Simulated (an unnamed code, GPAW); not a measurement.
# Optical response of a layer of TiTeO (model structure)

Wanted: the polarisability per area and the absorbance of a TiTeO (model structure) sheet. The cell was made here by substitution or stacking, whether or not such a phase is known. The cell is first relaxed with the unnamed code.

Method: DFT, RPBE, plane-wave PAW (GPAW data sets), scalar-relativistic, RPA, optical limit, in GPAW 26.7.0.

## Step 1: Set-up

The cell holds 3 atoms: 1 Te, 1 Ti and 1 O. Cell: a = 3.290 Å, b = 3.290 Å, c = 29.432 Å, α = 90.0°, β = 90.0°, γ = 120.0°. All S replaced by O in a single layer of TiTeS. Vacuum lies along c. The height across the vacuum is the one that the program set for its solve, not the one typed.

## Step 2: Relaxation

Spectra hang on bond lengths, so the cell is first brought to its minimum.

This step: DFT, RPBE, plane-wave PAW, default files, scalar-relativistic, relaxation (unnamed code).

File input.yaml:

```yaml
crystal:
  lattice:
    - [3.2896478995, -5.8e-09, 0.0]
    - [-1.6448239447, 2.8489186533, 0.0]
    - [0.0, 0.0, 19.08473845]
  atoms:
    - { symbol: Te, position: [0.6666666667, 0.3333333333, 0.573778] }
    - { symbol: Ti, position: [0.0, 0.0, 0.48442442] }
    - { symbol: O, position: [0.3333333333, 0.6666666667, 0.426222] }
  periodic: [true, true, false]
kpoints:
  mp_grid: { grid: [8, 8, 1] }
scf:
  occupations: { method: fermi_dirac, width: 0.05 }
hamiltonian:
  xc: rpbe
output:
  forces: true
  stress: true
  write_density: true
  write_potential: true
  elf: true
  volumetric_format: npy
relax:
  f_tol: 0.02
  max_steps: 50
  cell: {}
```

The run is started by

```
$ dft run input.yaml --threads 1 --pin off --max-ram 4096MiB --backend cpu --events-out ev --progress --plain --runs-dir out
```

Numbers of over 12 decimals in the logs are rounded to 6 here.

What it wrote:

```text
Warning: crystal.periodic: the lattice vector that does not repeat stood 0.000° off the slab's normal, 19.085 Å along it as the deck builds it. The run solves the slab on a vector along the normal, 29.432 Å long, with every atom where it was (on the deck's vector they left 16.27 Å outside them, and the widest stretch free of ions among them is 1.71 Å). A fractional position that the run reports is one of the run's ce [...]
crystal.periodic: the lattice vector that does not repeat stood 0.000° off the slab's normal, 19.085 Å along it as the deck builds it. The run solves the slab on a vector along the normal, 29.432 Å long, with every atom where it was (on the deck's vector they left 16.27 Å outside them, and the widest stretch free of ions among them is 1.71 Å). A fractional position that the run reports is one of the run's cell, which [...]
Engine: dft, aarch64-unknown-linux-gnu
Pseudopotentials: kind: paw
Pseudopotential: Te, paw, valence charge 16, recommended cutoff 420 eV (normal), Te.paw
Pseudopotential: Ti, paw, valence charge 12, recommended cutoff 420 eV (normal), Ti.paw
Pseudopotential: O, paw, valence charge 6, recommended cutoff 420 eV (normal), O.paw
Functional definition: RPBE
  parameter kappa = 0.804
  parameter beta = 0.066725
  exchange = rpbe_x(kappa = kappa, mu = beta*pi^2/3)
  correlation = pbe_c(beta = beta)
Crystal: 3 atoms, lattice volume = 275.836 Å³
Basis set: ecut = 420 eV, 5487 PW (Γ), exchange–correlation on 48×48×400 points (8 copies of the dense FFT grid, shifted against one another)
Bands: 21, of which v1, the nominal top of the filled ones, is band 17 counted from 1 (16 counted from 0)
Symmetry: 6 space group operations
Space group: P3m1 (ITA 156), of the structure as read, at distance tolerance 6.5e-5 Å
k-points: 10 of 64 (time reversal used)
Non-local potential: Te, projectors of the file, l = 0: 2, l = 1: 2, l = 2: 2, l = 3: 2
Non-local potential: Ti, projectors of the file, l = 0: 3, l = 1: 2, l = 2: 3, l = 3: 1
Non-local potential: O, projectors of the file, l = 0: 2, l = 1: 2, l = 2: 1
PAW form: soft (Blöchl's): semilocal exchange-correlation on the pseudo side does not see the compensation charge
PAW frozen core: Te, regenerated for the run's functional, and the local potential with it (the file was generated under x = pbe(κ = 0.804, μ = 0.219515), c = pbe(β = 0.066725))
PAW frozen core: Ti, regenerated for the run's functional, and the local potential with it (the file was generated under x = pbe(κ = 0.804, μ = 0.219515), c = pbe(β = 0.066725))
PAW frozen core: O, regenerated for the run's functional, and the local potential with it (the file was generated under x = pbe(κ = 0.804, μ = 0.219515), c = pbe(β = 0.066725))
PAW one-centre angular grid: Te, 590 points (default); XC on 64 Gauss nodes
PAW one-centre angular grid: Ti, 590 points (default); XC on 64 Gauss nodes
PAW one-centre angular grid: O, 110 points (default); XC on 64 Gauss nodes
Initial density: superposition of atomic densities (neutral atoms: chi_scale 0, normalization atom), corrected by the library's trained network
Initial wavefunctions: pseudopotential atomic-orbital guess
Functional: x = rpbe, c = pbe(β = 0.066725)
SCF iter   1: F=—  HF=-10063.289497 eV  |F-HF|=—  |Δ(HF+E_count)|=         —  Δρ=3.68e-3  dr2=2.38e-1  ethr=1.77e-3  ⟨swp⟩=13.7  Hψ=1680  notcnv=0
preconditioner: auto → LDOS  [insulator: Δε(μ)=0.300 eV  Ē_g=7.675 eV  σ=0.050 eV  W_gap=0.68  n_scr=18 (ndim 8)  ℏωp=8.9 eV  f_vac=0.783  D(μ)=0.99/eV (n_scr^D=6)  ε∞_Penn≈2.4  β→1.0]
SCF iter   2: F=—  HF=-10063.340862 eV  |F-HF|=—  |Δ(HF+E_count)|=   5.14e-2  Δρ=5.96e-3  dr2=8.00e-1  ethr=7.00e-4  ⟨swp⟩=4.3  Hψ=505  notcnv=0  recentre
SCF iter   3: F=—  HF=-10063.275028 eV  |F-HF|=—  |Δ(HF+E_count)|=   6.58e-2  Δρ=1.37e-3  dr2=3.33e-2  ethr=7.00e-4  ⟨swp⟩=4.0  Hψ=417  notcnv=0
SCF iter   4: F=—  HF=-10063.273397 eV  |F-HF|=—  |Δ(HF+E_count)|=   1.63e-3  Δρ=3.12e-4  dr2=2.81e-4  ethr=9.79e-5  ⟨swp⟩=2.3  Hψ=380  notcnv=0
SCF iter   5: F=—  HF=-10063.273550 eV  |F-HF|=—  |Δ(HF+E_count)|=   1.53e-4  Δρ=1.23e-4  dr2=2.67e-5  ethr=8.26e-7  ⟨swp⟩=3.9  Hψ=497  notcnv=0
SCF iter   6: F=—  HF=-10063.273528 eV  |F-HF|=—  |Δ(HF+E_count)|=   2.24e-5  Δρ=4.64e-5  dr2=4.39e-6  ethr=7.85e-8  ⟨swp⟩=3.1  Hψ=466  notcnv=0
SCF iter   7: F=—  HF=-10063.273527 eV  |F-HF|=—  |Δ(HF+E_count)|=   1.07e-6  Δρ=1.09e-5  dr2=2.65e-7  ethr=1.29e-8  ⟨swp⟩=3.0  Hψ=440  notcnv=0
SCF iter   8: F=-10063.273527 eV  HF=-10063.273527 eV  |F-HF|=2.89e-8  |Δ(HF+E_count)|=   2.27e-7  Δρ=3.75e-6  dr2=2.94e-8  ethr=2.94e-10  ⟨swp⟩=15.6  Hψ=2020  notcnv=0
SCF 1 converged in 8 iterations: F = -10063.273527 eV  dr2 = 2.94e-8
  greatest PAW one-centre occupation: 0.999 electrons in one spin orbital (limit 2), on the Ti atom at site 1 (counted from 0), in its partial waves of l = 0
relax step   1: F+E_penalty+E_count = -10063.27352681 eV  Δ(F+E_penalty+E_count) = +0.000e0 eV  max|allowed force component| = 7.347e0 eV/Å  Δτ_max = 0.0000 Å  P = +5.509 N/m  Ω = 275.836 Å³  fix = [c, alpha, beta]  reactions: c +0.000 N/m  (8 SCF iters, dr2 threshold 1.00e-7 eV, accepted)
Crystal: 3 atoms, lattice volume = 279.016 Å³
Basis set: ecut = 420 eV, 5547 PW (Γ), exchange–correlation on 48×48×400 points (8 copies of the dense FFT grid, shifted against one another)
Initial density: handed on by an earlier stage of this run
Initial wavefunctions: those handed on with the density
iter 1 solved again at ethr=1.42e-3 eV; its pass at ethr=3.10e-3 eV (dr2=4.82e-1 eV) is discarded
SCF iter   1: F=—  HF=-10064.599676 eV  |F-HF|=—  |Δ(HF+E_count)|=         —  Δρ=1.10e-2  dr2=4.75e-1  ethr=1.42e-3  ⟨swp⟩=2.0  Hψ=1817  notcnv=0
preconditioner: auto → LDOS  [insulator: Δε(μ)=0.194 eV  Ē_g=6.340 eV  σ=0.050 eV  W_gap=0.72  n_scr=16 (ndim 8)  ℏωp=8.3 eV  f_vac=0.774  D(μ)=1.57/eV (n_scr^D=8)  ε∞_Penn≈2.7  β→1.0]
SCF iter   2: F=—  HF=-10064.594477 eV  |F-HF|=—  |Δ(HF+E_count)|=   5.20e-3  Δρ=1.10e-2  dr2=5.26e-1  ethr=1.40e-3  ⟨swp⟩=4.7  Hψ=537  notcnv=0
SCF iter   3: F=—  HF=-10064.533206 eV  |F-HF|=—  |Δ(HF+E_count)|=   6.13e-2  Δρ=1.35e-3  dr2=8.66e-3  ethr=1.40e-3  ⟨swp⟩=3.0  Hψ=373  notcnv=0
SCF iter   4: F=—  HF=-10064.535380 eV  |F-HF|=—  |Δ(HF+E_count)|=   2.17e-3  Δρ=5.32e-4  dr2=5.92e-4  ethr=2.55e-5  ⟨swp⟩=3.1  Hψ=462  notcnv=0
SCF iter   5: F=—  HF=-10064.535366 eV  |F-HF|=—  |Δ(HF+E_count)|=   1.39e-5  Δρ=1.24e-4  dr2=3.62e-5  ethr=1.74e-6  ⟨swp⟩=3.0  Hψ=422  notcnv=0
SCF iter   6: F=—  HF=-10064.535342 eV  |F-HF|=—  |Δ(HF+E_count)|=   2.37e-5  Δρ=5.58e-5  dr2=1.62e-5  ethr=1.07e-7  ⟨swp⟩=3.7  Hψ=479  notcnv=0
[...]
SCF iter   7: F=—  HF=-10064.662754 eV  |F-HF|=—  |Δ(HF+E_count)|=   2.43e-5  Δρ=2.53e-5  dr2=2.12e-6  ethr=5.25e-8  ⟨swp⟩=2.9  Hψ=417  notcnv=0
SCF iter   8: F=—  HF=-10064.662757 eV  |F-HF|=—  |Δ(HF+E_count)|=   2.94e-6  Δρ=1.01e-5  dr2=4.11e-7  ethr=6.25e-9  ⟨swp⟩=3.2  Hψ=457  notcnv=0
SCF iter   9: F=-10064.662757 eV  HF=-10064.662757 eV  |F-HF|=2.17e-7  |Δ(HF+E_count)|=   4.05e-7  Δρ=3.61e-6  dr2=3.16e-8  ethr=8.82e-10  ⟨swp⟩=15.0  Hψ=1955  notcnv=0
SCF 3 converged in 9 iterations: F = -10064.662757 eV  dr2 = 3.16e-8
relax step   3: F+E_penalty+E_count = -10064.66275723 eV  Δ(F+E_penalty+E_count) = -1.274e-1 eV  max|allowed force component| = 3.568e-1 eV/Å  Δτ_max = 0.1498 Å  P = +0.485 N/m  Ω = 288.150 Å³  energy of the carried Pulay correction = -3.321e-3 eV  fix = [c, alpha, beta]  reactions: c +0.000 N/m  (9 SCF iters, dr2 threshold 3.00e-7 eV, accepted)
[...]
relax step   4: F+E_penalty+E_count = -10064.67450013 eV  Δ(F+E_penalty+E_count) = -1.174e-2 eV  max|allowed force component| = 8.507e-2 eV/Å  Δτ_max = 0.0323 Å  P = +0.189 N/m  Ω = 286.854 Å³  energy of the carried Pulay correction = -2.978e-3 eV  fix = [c, alpha, beta]  reactions: c +0.000 N/m  (7 SCF iters, dr2 threshold 3.00e-7 eV, accepted)
[...]
relax step   5: F+E_penalty+E_count = -10064.67460938 eV  Δ(F+E_penalty+E_count) = -1.093e-4 eV  max|allowed force component| = 8.066e-2 eV/Å  Δτ_max = 0.0099 Å  P = -0.036 N/m  Ω = 287.208 Å³  energy of the carried Pulay correction = -3.072e-3 eV  fix = [c, alpha, beta]  reactions: c -0.000 N/m  (5 SCF iters, dr2 threshold 3.00e-7 eV, accepted)
[...]
relax step   6: F+E_penalty+E_count = -10064.67490458 eV  Δ(F+E_penalty+E_count) = -2.952e-4 eV  max|allowed force component| = 4.224e-3 eV/Å  Δτ_max = 0.0041 Å  P = +0.020 N/m  Ω = 287.061 Å³  energy of the carried Pulay correction = -3.033e-3 eV  fix = [c, alpha, beta]  reactions: c +0.000 N/m  (5 SCF iters, dr2 threshold 3.00e-7 eV, accepted)
[...]
relax step   7: F+E_penalty+E_count = -10064.67862687 eV  Δ(F+E_penalty+E_count) = -3.722e-3 eV  max|allowed force component| = 4.029e-3 eV/Å  Δτ_max = 0.0000 Å  P = +0.086 N/m  Ω = 287.061 Å³  fix = [c, alpha, beta]  reactions: c +0.000 N/m  stress off target by 8.56e-2 N/m on what of the cell is left free  SCF on the basis re-selected at this cell (its energy is not comparable with the rows above)  (8 SCF iters)
[...]
relax step   8: F+E_penalty+E_count = -10064.67857536 eV  Δ(F+E_penalty+E_count) = +5.151e-5 eV  max|allowed force component| = 8.217e-4 eV/Å  Δτ_max = 0.0008 Å  P = +0.002 N/m  Ω = 287.396 Å³  energy of the carried Pulay correction = -8.412e-5 eV  fix = [c, alpha, beta]  reactions: c +0.000 N/m  (5 SCF iters, dr2 threshold 1.12e-8 eV, accepted)
iter 1 solved again at ethr=3.05e-6 eV; its pass at ethr=3.10e-3 eV (dr2=1.04e-3 eV) is discarded
SCF iter   1: F=—  HF=-10064.678302 eV  |F-HF|=—  |Δ(HF+E_count)|=         —  Δρ=2.39e-5  dr2=4.87e-8  ethr=3.05e-6  ⟨swp⟩=5.3  Hψ=2222  notcnv=0
eigensolver tolerance schedule: the retry pair's looser diagonalisation over-reported the residual by 21247.07 of it (diagonalisation noise at an unbounded share of the residual, at the tolerance the schedule requests for it); recorded, not acted on — ethr = c·dr2/N_el stays at c = 1.0e-1
preconditioner: auto → LDOS  [insulator: Δε(μ)=0.180 eV  Ē_g=6.336 eV  σ=0.050 eV  W_gap=0.67  n_scr=16 (ndim 8)  ℏωp=8.2 eV  f_vac=0.781  D(μ)=1.48/eV (n_scr^D=8)  ε∞_Penn≈2.7  β→1.0]
SCF iter   2: F=—  HF=-10064.678656 eV  |F-HF|=—  |Δ(HF+E_count)|=   3.54e-4  Δρ=2.12e-6  dr2=2.36e-8  ethr=1.43e-10  ⟨swp⟩=5.7  Hψ=795  notcnv=0
SCF iter   3: F=—  HF=-10064.678653 eV  |F-HF|=—  |Δ(HF+E_count)|=   3.18e-6  Δρ=1.26e-6  dr2=4.11e-9  ethr=6.93e-11  ⟨swp⟩=2.9  Hψ=403  notcnv=0
SCF iter   4: F=—  HF=-10064.678655 eV  |F-HF|=—  |Δ(HF+E_count)|=   2.73e-6  Δρ=3.71e-7  dr2=5.94e-10  ethr=1.21e-11  ⟨swp⟩=3.3  Hψ=459  notcnv=0
SCF iter   5: F=—  HF=-10064.678656 eV  |F-HF|=—  |Δ(HF+E_count)|=   3.52e-7  Δρ=1.60e-7  dr2=2.30e-10  ethr=1.75e-12  ⟨swp⟩=3.9  Hψ=500  notcnv=0
SCF iter   6: F=—  HF=-10064.678656 eV  |F-HF|=—  |Δ(HF+E_count)|=   1.11e-7  Δρ=4.71e-8  dr2=2.15e-11  ethr=1.00e-12  ⟨swp⟩=2.3  Hψ=249  notcnv=0
SCF iter   7: F=-10064.678656 eV  HF=-10064.678656 eV  |F-HF|=3.11e-10  |Δ(HF+E_count)|=   6.07e-9  Δρ=1.89e-8  dr2=1.08e-12  ethr=1.00e-12  ⟨swp⟩=12.7  Hψ=1378  notcnv=0
SCF 9 converged in 7 iterations: F = -10064.678656 eV  dr2 = 1.08e-12
relax step   9: F+E_penalty+E_count = -10064.67865570 eV  Δ(F+E_penalty+E_count) = -8.034e-5 eV  max|allowed force component| = 8.141e-4 eV/Å  Δτ_max = 0.0000 Å  P = +0.003 N/m  Ω = 287.396 Å³  fix = [c, alpha, beta]  reactions: c +0.000 N/m  stress off target by 2.52e-3 N/m on what of the cell is left free  SCF on the basis re-selected at this cell (its energy is not comparable with the rows above)  (7 SCF iters)
basis re-selected at this cell: Δ(F+E_penalty+E_count) = -8.034e-5 eV, ΔP = +0.001 N/m vs the last step (what re-selecting the basis moved, of the pressure what is left beyond the Pulay correction that the steps carried, after the strain that the cell walked since its last selection, with what the two solves' SCF thresholds leave and, on support functions, any second-order correction that the steps lacked; it is no m [...]
SCF converged after 7 iterations
Free energy (F): -10064.678656 eV
Harris-Foulkes:  -10064.678656 eV  (|F-HF|=3.11e-10)
Internal energy: -10064.665263 eV  (E = F + TS)
E sigma→0 (E₀):  -10064.671959 eV
Entropy (-TS):   -0.013393 eV (-4.464 meV/atom)
Fermi energy:    -3.720782 eV
--- Per-component energies (eV) ---
  E_band       = -933.845856
  E_kinetic    = 626.700647
  E_local      = -65751.804053  (includes V_loc(G=0)·N_el)
  E_nonlocal   = -258.044333
  E_hartree    = 32676.675992
  E_xc         = -296.845290
  E_vxc        = -320.917715  (∫ρ·V_xc dr)
  E_paw        = -5881.323638  (= ΣΔE_a)
  E_vpaw       = -583.134712  (= ΣTr[D̂ρ^β])
  E_aug_tail   = 0.002324  (compensation charges beyond the density's cutoff)
  E_ewald      = 28820.085244
  E_core_change = -0.112155  (= ΣΔE_core)
  E_smearing   = -0.013393  (= −TS)
  E_closure    = 0.000000  (closes the sum)
  Σ components = -10064.678656   (vs F -10064.678656, Δ=0.00e0)
--- Forces (eV/Å), atoms counted from 1 ---
  atom   1  Te    -0.00000000    -0.00000000    -0.00066060
  atom   2  Ti     0.00000000     0.00000000    -0.00015364
  atom   3  O     -0.00000000     0.00000000     0.00081400
  max |Σ_I F_I| component: 2.34e-7 eV/Å
--- 2D stress c σ (N/m, compression-positive) ---
        0.002520      -0.000000      -0.000000
       -0.000000       0.002520       0.000000
       -0.000000       0.000000       0.000000
  P = ½ c Tr σ = 0.0025 N/m
--- Band table (eV; the first three rows and the last of 10) ---
  k-point 0: bands = [... 13 lower, -9.4213, -7.3111, -3.5831, -3.5831, -2.7654, -2.2647, -2.2647, -1.4354]
  k-point 1: bands = [... 13 lower, -9.2046, -7.0787, -4.2447, -3.8484, -3.1886, -2.2054, -2.2008, -1.2537]
  k-point 2: bands = [... 13 lower, -8.9223, -6.7154, -6.2808, -4.3150, -3.3893, -2.4927, -2.2979, -1.6053]
  k-point 9: bands = [... 13 lower, -8.9893, -8.1553, -6.9994, -6.4671, -3.6042, -3.0782, -2.6881, -1.9518]
  the weakly bound empty levels are not read free of the cell's end (no_gap_told)
--- Relaxed structure (7 steps of the walk, 7 accepted, 2 SCFs on fresh bases) ---
  F+E_penalty+E_count = -10064.67865570 eV   max|allowed force component| = 8.141e-4 eV/Å   (the final SCF, on the basis selected at the relaxed cell)
  cell:  # Å, volume = 287.3956 Å³
    - [3.357870, -5.9362248359510486e-9, 0]
    - [-1.678935, 2.908000, 0]
    - [0, 0, 29.432135]
  atoms:
    - { symbol: Te, position: [0.666667, 0.333333, 0.374332] }
    - { symbol: Ti, position: [0, 2.9493409954357766e-18, 0.305209] }
    - { symbol: O, position: [0.333333, 0.666667, 0.283008] }
```

Run time: 59 s. Hardware: 1 thread of Arm Neoverse V1, shared host; peak memory 0.46 GiB.

With the open boundary the program solves in a cell lengthened to 29.4 Å along the normal; volumes below are of that cell.

Step by step:

```
step  energy less that of the first step (eV)  largest force component (eV/Å)  volume (Å³)
   1                                   0.0000                          7.3475       275.84
   2                                  -1.2618                          1.6243       279.02
   3                                  -1.3892                          0.3568       288.15
   4                                  -1.4010                          0.0851       286.85
   5                                  -1.4011                          0.0807       287.21
   6                                  -1.4014                          0.0042       287.06
  7*                                  -1.4051                          0.0040       287.06
   8                                  -1.4050                          0.0008       287.40
  9*                                  -1.4051                          0.0008       287.40
```

Relaxation steps marked * repeat the geometry before them on a plane-wave basis chosen anew for their cell, so energy and pressure can jump there.

The run keeps the 6 symmetry operations that it works with, so distortions that break them were not tested.

```
cell as run  before  after  change
      a (Å)   3.290  3.358  +2.1 %
      b (Å)   3.290  3.358  +2.1 %
```

The atoms that moved most (Å, along periodic axes as changes of fractional coordinates times the final cell, across vacuum about the mean position):

```
atom     dx     dy      dz  length
 Ti2  0.000  0.000  -0.262   0.262
  O3  0.000  0.000   0.195   0.195
 Te1  0.000  0.000   0.067   0.067
```

Final coordinates:

```
Te Ti O
1.0
     3.35787    0.00000    0.00000
    -1.67893    2.90800    0.00000
     0.00000    0.00000   29.43214
Te Ti O
1 1 1
Direct
  0.66667 0.33333 0.37433
  0.00000 0.00000 0.30521
  0.33333 0.66667 0.28301
```

The relaxation ends with a largest force component of 8.1e-4 eV/Å.

(Part 1 of 3 ends here.)

[Machine, clock and banner lines and Python warnings are left out of the logs.]

[Logs are printed without paths, hosts, clocks, repeated set-up lines and the standing remarks that a program may print on its own settings, such as how far it seeks lower states.]

[Hosts, paths, dates, database ids (printed as entryN), source tags and the programs' standing remarks are cut or masked in the printed files.]
